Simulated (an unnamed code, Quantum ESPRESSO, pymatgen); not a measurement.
## Which functional reproduces the cell of NiS2 (Vaesite)?

The experiment: a structure determination of NiS2 (Vaesite) (Zeitschrift fur Kristallographie 186 213 1989; from the Crystallography Open Database) gives coordinates of symmetry Pa-3 and, in the standard setting, a = 5.6865 Å, at 295 K. Of 1 other database entry left by a screen for date, conditions and known doubts (one for each paper, copies merged, outliers from papers on other subjects dropped), 1 agrees within 0.3 % on the edges; its volume differs by less than 0.1 %. The calculations give a static lattice, without the thermal and zero-point expansion that the measured cell holds, so a cell somewhat smaller than measured can be the better one. Measured, NiS2 (Vaesite) is antiferromagnetic below 40 K (arxiv:cond-mat/0006185), and the spin runs start from parallel moments. How near does each level of theory come, and at what cost?

Program: the unnamed code. Level of theory: plane-wave DFT, scalar-relativistic, without spin-orbit coupling; levels PBEsol, PBEsol+U, LDA, PBEsol-D3(BJ) and r2SCAN+rVV10, program as each step says. Results are calculated unless marked as measured.

In doubt: warnings of the run leave room for a lower electronic state (step 3), so energies may not be the lowest and differences between runs may mislead.

## 1. The starting structure

Symmetry: Pa-3, No. 205, cubic system. The conventional cell has a = 5.686 Å, b = 5.686 Å, c = 5.686 Å, α = 90.00°, β = 90.00°, γ = 90.00°. Nearest to Ni lie 6 S at 2.40 Å. Nearest to S lie 1 S at 2.07 Å and 3 Ni at 2.40 Å. Farther neighbours and most contacts between anions are not listed.

## 2. PBEsol, the base run

PBEsol is the base level; it sets the cell against which the other runs are read. The cutoff is 420 eV.

The input, input.yaml:

```yaml
crystal:
  lattice:
    - [5.6865, 0.0, 0.0]
    - [0.0, 5.6865, 0.0]
    - [0.0, 0.0, 5.6865]
  atoms:
    - { symbol: Ni, position: [0.0, 0.0, 0.0], spin: 1.0 }
    - { symbol: Ni, position: [0.5, 0.0, 0.5], spin: 1.0 }
    - { symbol: Ni, position: [0.5, 0.5, 0.0], spin: 1.0 }
    - { symbol: Ni, position: [0.0, 0.5, 0.5], spin: 1.0 }
    - { symbol: S, position: [0.39482, 0.39482, 0.39482] }
    - { symbol: S, position: [0.10518, 0.60518, 0.89482] }
    - { symbol: S, position: [0.89482, 0.10518, 0.60518] }
    - { symbol: S, position: [0.60518, 0.89482, 0.10518] }
    - { symbol: S, position: [0.60518, 0.60518, 0.60518] }
    - { symbol: S, position: [0.89482, 0.39482, 0.10518] }
    - { symbol: S, position: [0.10518, 0.89482, 0.39482] }
    - { symbol: S, position: [0.39482, 0.10518, 0.89482] }
magnetization:
  spin_polarized: true
kpoints:
  mp_grid: { grid: [5, 5, 5] }
scf:
  occupations: { method: fermi_dirac, width: 0.05 }
hamiltonian:
  xc: pbesol
  pseudopotentials: { kind: paw, paw: { folder: soft_1 }, xc_functional: pbe }
relax:
  f_tol: 0.01
  max_steps: 60
  cell: { stress_tol: 0.02 }
output:
  forces: true
  stress: true
```

On the command line:

```console
> dft run input.yaml --threads 4 --pin off --max-ram 8192MiB --backend cpu --events-out ev --progress --plain --runs-dir out
```

Numbers of over 12 decimals in the logs are rounded to 6 here.

What it wrote:

```text
Engine: dft, aarch64-unknown-linux-gnu
Pseudopotentials: kind: paw
Pseudopotential: Ni, paw, valence charge 18, recommended cutoff 420 eV (normal), soft_1/Ni.paw
Pseudopotential: S, paw, valence charge 6, recommended cutoff 420 eV (normal), soft_1/S.paw
Functional definition: PBEsol
  exchange = pbesol_x
  correlation = pbesol_c
Crystal: 12 atoms, lattice volume = 183.880 Å³
Basis set: ecut = 420 eV, 3695 PW (Γ), exchange–correlation on 80×80×80 points (8 copies of the dense FFT grid, shifted against one another)
Bands: 75, of which v1, the nominal top of the filled ones, is band 60 counted from 1 (59 counted from 0)
Symmetry: 24 space group operations
Space group: Pa-3 (ITA 205), of the structure as read, at distance tolerance 5.7e-5 Å
Magnetic group: BNS 205.33 (UNI 1535), of the structure as read, at distance tolerance 5.7e-5 Å
k-points: 11 of 125
Non-local potential: Ni, projectors of the file, l = 0: 3, l = 1: 2, l = 2: 3, l = 3: 1
Non-local potential: S, projectors of the file, l = 0: 2, l = 1: 2, l = 2: 1
PAW form: soft (Blöchl's): semilocal exchange-correlation on the pseudo side does not see the compensation charge
PAW frozen core: Ni, regenerated for the run's functional, and the local potential with it (the file was generated under x = pbe(κ = 0.804, μ = 0.219515), c = pbe(β = 0.066725))
PAW frozen core: S, regenerated for the run's functional, and the local potential with it (the file was generated under x = pbe(κ = 0.804, μ = 0.219515), c = pbe(β = 0.066725))
PAW one-centre angular grid: Ni, 590 points (default); XC on 64 Gauss nodes
PAW one-centre angular grid: S, 110 points (default); XC on 64 Gauss nodes
Initial density: superposition of atomic densities (chi_scale 0.1, normalization cell, long waves kept (reshape's long-wave potential 0.00 eV rms))
Starting moments: Σ|m| = 4 μB on 4 of 12 sites
Initial wavefunctions: pseudopotential atomic-orbital guess
Functional: x = pbesol(κ = 0.804, μ = 0.123457), c = pbesol(β = 0.046)
SCF iter   1: F=—  HF=-30296.824236 eV  |F-HF|=—  |Δ(HF+E_count)|=         —  Δρ=3.85e-2 (↑2.56e-2 ↓3.85e-2)  dr2=7.88e0  dr2_m=1.73e-1  M=4.010 μB ∫|m|=4.025 μB  β_m=0.30  ethr=3.10e-3  ⟨swp⟩=7.0  Hψ=7065  notcnv=0  defer=37
Mixer restart at iter 1: flushing history
preconditioner: auto → Kerker (q_TF=auto, 2.541 Å⁻¹)  [metal: Δε(μ)=0.022 eV  Ē_g=8.455 eV  σ=0.050 eV  W_gap=0.11  n_scr=56 (ndim 8)  ℏωp=25.7 eV  f_vac=0.000  D(μ)=9.04/eV (n_scr^D=80)]
spin=Collinear: Kerker preconditioning applied to the charge; magnetization (m = ρ↑ − ρ↓) channel mixes plain (no charge-response kernel on spin).
SCF iter   2: F=—  HF=-30300.433212 eV  |F-HF|=—  |Δ(HF+E_count)|=    3.61e0  Δρ=2.52e-2 (↑1.58e-2 ↓2.52e-2)  dr2=3.37e0  dr2_m=1.16e-1  M=3.928 μB ∫|m|=3.958 μB  β_m=0.49  ethr=3.10e-3  ⟨swp⟩=2.4  Hψ=2502  notcnv=0  defer=153
SCF iter   3: F=—  HF=-30302.629407 eV  |F-HF|=—  |Δ(HF+E_count)|=    2.20e0  Δρ=2.62e-2 (↑7.96e-3 ↓2.62e-2)  dr2=2.73e0  dr2_m=1.96e-1  M=3.440 μB ∫|m|=3.516 μB  β_m=0.51  ethr=2.81e-3  ⟨swp⟩=2.4  Hψ=2165  notcnv=0  defer=153
SCF iter   4: F=—  HF=-30302.594294 eV  |F-HF|=—  |Δ(HF+E_count)|=   3.51e-2  Δρ=1.53e-2 (↑1.53e-2 ↓8.71e-3)  dr2=1.28e-1  dr2_m=1.89e-1  M=2.867 μB ∫|m|=2.988 μB  β_m=0.76  ethr=2.28e-3  ⟨swp⟩=3.3  Hψ=2911  notcnv=0  defer=153
SCF iter   5: F=—  HF=-30303.207194 eV  |F-HF|=—  |Δ(HF+E_count)|=         —  Δρ=3.27e-2 (↑3.27e-2 ↓2.77e-2)  dr2=3.07e-2  dr2_m=1.53e0  M=0.820 μB ∫|m|=1.004 μB  β_m=1.00  ethr=1.06e-4  ⟨swp⟩=2.1  Hψ=3387  notcnv=0  defer=154
Mixer restart at iter 5: flushing history
SCF iter   6: F=—  HF=-30303.073226 eV  |F-HF|=—  |Δ(HF+E_count)|=   1.34e-1  Δρ=1.30e-2 (↑2.04e-3 ↓1.30e-2)  dr2=1.55e-1  dr2_m=8.85e-2  M=0.449 μB ∫|m|=0.531 μB  β_m=0.76  ethr=4.17e-5  ⟨swp⟩=2.4  Hψ=3324  notcnv=0  defer=154
SCF iter   7: F=—  HF=-30303.134170 eV  |F-HF|=—  |Δ(HF+E_count)|=   6.09e-2  Δρ=1.48e-2 (↑1.48e-2 ↓7.09e-3)  dr2=4.95e-1  dr2_m=2.72e-2  M=0.332 μB ∫|m|=0.382 μB  β_m=0.61  ethr=4.17e-5  ⟨swp⟩=3.0  Hψ=3553  notcnv=0  defer=154
SCF iter   8: F=—  HF=-30303.043844 eV  |F-HF|=—  |Δ(HF+E_count)|=   9.03e-2  Δρ=6.21e-3 (↑2.11e-3 ↓6.21e-3)  dr2=2.06e-2  dr2_m=2.86e-2  M=0.268 μB ∫|m|=0.313 μB  β_m=0.44  ethr=4.17e-5  ⟨swp⟩=2.7  Hψ=3318  notcnv=0  defer=154
SCF iter   9: F=—  HF=-30303.039284 eV  |F-HF|=—  |Δ(HF+E_count)|=   4.56e-3  Δρ=2.84e-3 (↑1.93e-3 ↓2.84e-3)  dr2=1.15e-3  dr2_m=9.56e-3  M=0.162 μB ∫|m|=0.188 μB  β_m=0.87  ethr=1.71e-5  ⟨swp⟩=2.0  Hψ=2345  notcnv=0  defer=154
SCF iter  10: F=—  HF=-30303.039122 eV  |F-HF|=—  |Δ(HF+E_count)|=   1.61e-4  Δρ=4.89e-4 (↑2.08e-4 ↓4.89e-4)  dr2=9.23e-5  dr2_m=2.01e-4  M=0.025 μB ∫|m|=0.028 μB  β_m=0.94  ethr=9.57e-7  ⟨swp⟩=3.3  Hψ=3392  notcnv=0  defer=154
SCF iter  11: F=—  HF=-30303.039100 eV  |F-HF|=—  |Δ(HF+E_count)|=   2.25e-5  Δρ=7.83e-5 (↑7.83e-5 ↓1.39e-5)  dr2=1.40e-5  dr2_m=2.10e-6  M=0.003 μB ∫|m|=0.003 μB  β_m=0.97  ethr=7.69e-8  ⟨swp⟩=2.2  Hψ=2717  notcnv=0  defer=154
SCF iter  12: F=—  HF=-30303.039096 eV  |F-HF|=—  |Δ(HF+E_count)|=   3.50e-6  Δρ=4.33e-5 (↑4.33e-5 ↓3.72e-5)  dr2=9.84e-6  dr2_m=1.87e-8  M=0.000 μB ∫|m|=0.000 μB  β_m=0.92  ethr=1.17e-8  ⟨swp⟩=1.1  Hψ=1656  notcnv=0  defer=154
[...]
SCF 1 converged in 16 iterations: F = -30303.039095 eV  dr2 = 2.57e-9
  greatest PAW one-centre occupation: 1.001 electrons in one spin orbital (limit 2), on the Ni atom at site 0 (counted from 0), in its partial waves of l = 1
relax step   1: F+E_penalty+E_count = -30303.03909463 eV  Δ(F+E_penalty+E_count) = +0.000e0 eV  max|allowed force component| = 1.901e-1 eV/Å  Δτ_max = 0.0000 Å  P = -8.387 GPa  Ω = 183.880 Å³  (16 SCF iters, dr2 threshold 1.00e-7 eV, accepted)
[...]
relax step   2: F+E_penalty+E_count = -30303.46745254 eV  Δ(F+E_penalty+E_count) = -4.284e-1 eV  max|allowed force component| = 1.720e-1 eV/Å  Δτ_max = 0.0179 Å  P = -3.195 GPa  Ω = 173.635 Å³  energy of the carried Pulay correction = +3.237e-3 eV  (10 SCF iters, dr2 threshold 1.20e-6 eV, accepted)
[...]
relax step   3: F+E_penalty+E_count = -30303.54823059 eV  Δ(F+E_penalty+E_count) = -8.078e-2 eV  max|allowed force component| = 8.125e-2 eV/Å  Δτ_max = 0.0189 Å  P = +1.199 GPa  Ω = 166.854 Å³  energy of the carried Pulay correction = +5.484e-3 eV  (9 SCF iters, dr2 threshold 1.20e-6 eV, accepted)
[...]
relax step   4: F+E_penalty+E_count = -30303.55470953 eV  Δ(F+E_penalty+E_count) = -6.479e-3 eV  max|allowed force component| = 3.706e-2 eV/Å  Δτ_max = 0.0025 Å  P = +0.158 GPa  Ω = 168.020 Å³  energy of the carried Pulay correction = +5.091e-3 eV  (7 SCF iters, dr2 threshold 1.20e-6 eV, accepted)
[...]
relax step   5: F+E_penalty+E_count = -30303.55564871 eV  Δ(F+E_penalty+E_count) = -9.392e-4 eV  max|allowed force component| = 9.420e-4 eV/Å  Δτ_max = 0.0037 Å  P = +0.004 GPa  Ω = 168.059 Å³  energy of the carried Pulay correction = +5.078e-3 eV  (6 SCF iters, dr2 threshold 8.58e-8 eV, accepted)
[...]
relax step   6: F+E_penalty+E_count = -30303.55032710 eV  Δ(F+E_penalty+E_count) = +5.322e-3 eV  max|allowed force component| = 1.193e-3 eV/Å  Δτ_max = 0.0000 Å  P = +0.013 GPa  Ω = 168.059 Å³  stress off target by 1.26e-2 GPa  SCF on the basis re-selected at this cell (its energy is not comparable with the rows above)  (12 SCF iters)
basis re-selected at this cell: Δ(F+E_penalty+E_count) = +5.322e-3 eV, ΔP = +0.008 GPa vs the last step (what re-selecting the basis moved, of the pressure what is left beyond the Pulay correction that the steps carried, after the strain that the cell walked since its last selection, with what the two solves' SCF thresholds leave and, on support functions, any second-order correction that the steps lacked; it is no m [...]
SCF converged after 12 iterations
Magnetization: 0.0000 μB (60.0000 up, 60.0000 down)
Absolute magnetization: 0.0000 μB (∫|ρ↑−ρ↓|, with the PAW one-centre terms)
Spin contamination: 0.0000 ħ² per cell (⟨S²⟩ above its minimum at these occupations)
Per-site moments (μB) at R_I (Å): [(7.192860410514989e-9, 0.956233), (7.192860335026988e-9, 0.956233), (7.19286041482228e-9, 0.956233), (7.1928605015777615e-9, 0.956233), (3.587936232497072e-10, 0.863799), (3.5879367950536524e-10, 0.863799), (3.587935432607224e-10, 0.863799), (3.587935419615768e-10, 0.863799), (3.5879359827711815e-10, 0.863799), (3.587934684093624e-10, 0.863799), (3.5879352738269525e-10, 0.863799), (3.5879360935356555e-10, 0.863799)]
Free energy (F): -30303.550327 eV
Harris-Foulkes:  -30303.550327 eV  (|F-HF|=7.28e-12)
Internal energy: -30303.489834 eV  (E = F + TS)
E sigma→0 (E₀):  -30303.520081 eV
Entropy (-TS):   -0.060493 eV (-5.041 meV/atom)
Fermi energy:    12.211714 eV
--- Per-component energies (eV) ---
  E_band       = -1393.248420
  E_kinetic    = 2210.555872
  E_local      = -16570.226540  (includes V_loc(G=0)·N_el)
  E_nonlocal   = -178.514782
  E_hartree    = 8429.530182
  E_xc         = -1155.541796
  E_vxc        = -1246.374342  (∫ρ·V_xc dr)
  E_paw        = -11228.051777  (= ΣΔE_a)
  E_vpaw       = -2467.752306  (= ΣTr[D̂ρ^β])
  E_aug_tail   = 0.003359  (compensation charges beyond the density's cutoff)
  E_ewald      = -11812.529105
  E_core_change = 1.284752  (= ΣΔE_core)
  E_smearing   = -0.060493  (= −TS)
  E_closure    = -0.000000  (closes the sum)
  Σ components = -30303.550327   (vs F -30303.550327, Δ=0.00e0)
--- Forces (eV/Å), atoms counted from 1 ---
  atom   1  Ni     0.00000000    -0.00000000    -0.00000000
  atom   2  Ni     0.00000000    -0.00000000    -0.00000000
  atom   3  Ni     0.00000000    -0.00000000     0.00000000
  atom   4  Ni    -0.00000000     0.00000000    -0.00000000
  atom   5  S     -0.00119325    -0.00119325    -0.00119325
  atom   6  S      0.00119325     0.00119325    -0.00119325
  atom   7  S     -0.00119325     0.00119325     0.00119325
  atom   8  S      0.00119325    -0.00119325     0.00119325
  atom   9  S      0.00119325     0.00119325     0.00119325
  atom  10  S     -0.00119325    -0.00119325     0.00119325
  atom  11  S      0.00119325    -0.00119325    -0.00119325
  atom  12  S     -0.00119325     0.00119325    -0.00119325
  max |Σ_I F_I| component: 1.04e-17 eV/Å
--- Stress (GPa, compression-positive) ---
        0.012622      -0.000000       0.000000
       -0.000000       0.012622       0.000000
        0.000000       0.000000       0.012622
  P = ⅓ Tr σ = 0.0126 GPa (0.126 kbar)
--- Relaxed structure (5 steps of the walk, 5 accepted, 1 SCFs on fresh bases) ---
  F+E_penalty+E_count = -30303.55032710 eV   max|allowed force component| = 1.193e-3 eV/Å   (the final SCF, on the basis selected at the relaxed cell)
  cell:  # Å, volume = 168.0594 Å³
    - [5.518499, 0, 0]
    - [0, 5.518499, 0.0]
    - [0, 0.0, 5.518499]
  atoms:
    - { symbol: Ni, position: [0, 1.7795164471170974e-19, 1.9701789235939298e-19] }
    - { symbol: Ni, position: [0.5, 1.779516447117098e-19, 0.5] }
    - { symbol: Ni, position: [0.5, 0.5, 1.9701789235939296e-19] }
    - { symbol: Ni, position: [0, 0.5, 0.5] }
    - { symbol: S, position: [0.390459, 0.390459, 0.390459] }
    - { symbol: S, position: [0.109541, 0.609541, 0.890459] }
    - { symbol: S, position: [0.890459, 0.109541, 0.609541] }
    - { symbol: S, position: [0.609541, 0.890459, 0.109541] }
    - { symbol: S, position: [0.609541, 0.609541, 0.609541] }
    - { symbol: S, position: [0.890459, 0.390459, 0.109541] }
    - { symbol: S, position: [0.109541, 0.890459, 0.390459] }
    - { symbol: S, position: [0.390459, 0.109541, 0.890459] }
```

It took 44 s on 4 threads of Arm Neoverse V1, shared host; peak memory 0.75 GiB.

The PAW files were generated with PBE; the program regenerates their frozen core and local potential for this functional.

Step by step:

```tsv
step	energy less that of the first step (eV)	largest force component (eV/Å)	pressure (GPa)	volume (Å³)
1	0.0000	0.1901	-8.39	183.88
2	-0.4284	0.1721	-3.20	173.63
3	-0.5091	0.0812	1.20	166.85
4	-0.5156	0.0371	0.16	168.02
5	-0.5166	0.0009	0.00	168.06
6*	-0.5112	0.0012	0.01	168.06
```

Relaxation steps marked * repeat the geometry before them on a plane-wave basis chosen anew for their cell, so energy and pressure can jump there.

The run keeps the 24 symmetry operations that it works with, so distortions that break them were not tested.

```tsv
conventional cell, symmetrised	before	after	change
a (Å)	5.686	5.518	-3.0 %
b (Å)	5.686	5.518	-3.0 %
c (Å)	5.686	5.518	-3.0 %
volume (Å³/atom)	15.32	14.00	-8.6 %
```

The atoms that moved most (Å, as changes of fractional coordinates times the final cell):

```tsv
atom	dx	dy	dz	length
S9	0.024	0.024	0.024	0.042
S7	-0.024	0.024	0.024	0.042
S6	0.024	0.024	-0.024	0.042
S8	0.024	-0.024	0.024	0.042
S12	-0.024	0.024	-0.024	0.042
S11	0.024	-0.024	-0.024	0.042
S10	-0.024	-0.024	0.024	0.042
S5	-0.024	-0.024	-0.024	0.042
```

The relaxed structure:

```
Ni S
1.0
     5.51850    0.00000    0.00000
     0.00000    5.51850    0.00000
     0.00000    0.00000    5.51850
Ni S
4 8
Cartesian
  0.0000 0.0000 0.0000
  2.7592 0.0000 2.7592
  2.7592 2.7592 0.0000
  0.0000 2.7592 2.7592
  2.1547 2.1547 2.1547
  0.6045 3.3638 4.9140
  4.9140 0.6045 3.3638
  3.3638 4.9140 0.6045
  3.3638 3.3638 3.3638
  4.9140 2.1547 0.6045
  0.6045 4.9140 2.1547
  2.1547 0.6045 4.9140
```

Conventional cell: a = 5.5185 Å (-2.95 %); volume 14.005 Å³ an atom; the starting moments died out.

PBEsol: volume error -8.6 %.

## 3. PBEsol+U (Ni 6 eV)

A Hubbard U on the d shell shifts its levels and weakens its share in the bonds.

Edit input.yaml of step 2 so:

```diff
@@ -27,2 +27,5 @@
   pseudopotentials: { kind: paw, paw: { folder: soft_1 }, xc_functional: pbe }
+  hubbard:
+    sites: [{ species: Ni, l: d, u_eff: 6.0 }]
+    projectors: ortho-atomic
 relax:
```

What it wrote:

```text
[...]
Crystal: 12 atoms, lattice volume = 183.880 Å³
Basis set: ecut = 420 eV, 3695 PW (Γ), exchange–correlation on 80×80×80 points (8 copies of the dense FFT grid, shifted against one another)
Bands: 75, of which v1, the nominal top of the filled ones, is band 60 counted from 1 (59 counted from 0)
Symmetry: 24 space group operations
[...]
- { symbol: Ni, position: [0.500000, 0, 0.500000] }
    - { symbol: Ni, position: [0.500000, 0.500000, 0] }
    - { symbol: Ni, position: [0, 0.500000, 0.500000] }
[...]
- { symbol: S, position: [0.605168, 0.605168, 0.605168] }
    - { symbol: S, position: [0.894832, 0.394832, 0.105168] }
    - { symbol: S, position: [0.105168, 0.894832, 0.394832] }
    - { symbol: S, position: [0.394832, 0.105168, 0.894832] }
[key lines of the parts left out:]
SCF converged after 11 iterations
Magnetization: 7.8404 μB (63.9202 up, 56.0798 down)
Free energy (F): -30294.232744 eV
Fermi energy:    10.909604 eV
P = ⅓ Tr σ = 0.0005 GPa (0.005 kbar)
```

Run time: 2.8 min. Hardware: 4 threads; peak memory 2 GiB; 11 min of CPU time.

Conventional cell: a = 5.6973 Å (+0.19 %); volume 15.411 Å³ an atom; total moment 7.84 μB a primitive cell.

PBEsol+U (Ni 6 eV): volume error +0.6 %, against -8.6 % for PBEsol; the final pressure is +0.00 GPa. The moment changes too, from 0.00 to 7.84 μB, and moment and volume are coupled.

The run may have ended on a magnetic or orbital state above the lowest, so it is left out of the comparison.

## 4. LDA

LDA binds too strongly as a rule, so it should give a small cell.

Edit input.yaml of step 3 so:

```diff
@@ -25,7 +25,4 @@
 hamiltonian:
-  xc: pbesol
+  xc: lda
   pseudopotentials: { kind: paw, paw: { folder: soft_1 }, xc_functional: pbe }
-  hubbard:
-    sites: [{ species: Ni, l: d, u_eff: 6.0 }]
-    projectors: ortho-atomic
 relax:
```

What it wrote:

```text
[...]
Crystal: 12 atoms, lattice volume = 183.880 Å³
Basis set: ecut = 420 eV, 3695 PW (Γ)
Bands: 75, of which v1, the nominal top of the filled ones, is band 60 counted from 1 (59 counted from 0)
Symmetry: 24 space group operations
[...]
k-points: 11 of 125
[...]
Starting moments: Σ|m| = 4 μB on 4 of 12 sites
[...]
- { symbol: S, position: [0.110197, 0.610197, 0.889803] }
    - { symbol: S, position: [0.889803, 0.110197, 0.610197] }
    - { symbol: S, position: [0.610197, 0.889803, 0.110197] }
    - { symbol: S, position: [0.610197, 0.610197, 0.610197] }
    - { symbol: S, position: [0.889803, 0.389803, 0.110197] }
    - { symbol: S, position: [0.110197, 0.889803, 0.389803] }
    - { symbol: S, position: [0.389803, 0.110197, 0.889803] }
[key lines of the parts left out:]
SCF converged after 10 iterations
Magnetization: -0.0000 μB (60.0000 up, 60.0000 down)
Free energy (F): -30054.680098 eV
Fermi energy:    12.523220 eV
P = ⅓ Tr σ = -0.0087 GPa (-0.087 kbar)
```

The job ended after 43 s (4 threads; peak memory 0.71 GiB; 2.8 min of CPU time).

Conventional cell: a = 5.4699 Å (-3.81 %); volume 13.638 Å³ an atom; the starting moments died out.

LDA: volume error -11.0 %, against -8.6 % for PBEsol; the edges move by 0.88 % at most.

[end of part 1 of 2]

[Logs are printed without paths, hosts, clocks, repeated set-up lines and the standing remarks that a program may print on its own settings, such as how far it seeks lower states.]

[Hosts, paths, dates, database ids (printed as entryN), source tags and the programs' standing remarks are cut or masked in the printed files.]

[Quantum ESPRESSO's closing line is left out.]

[This study's Quantum ESPRESSO runs used version 7.5.]
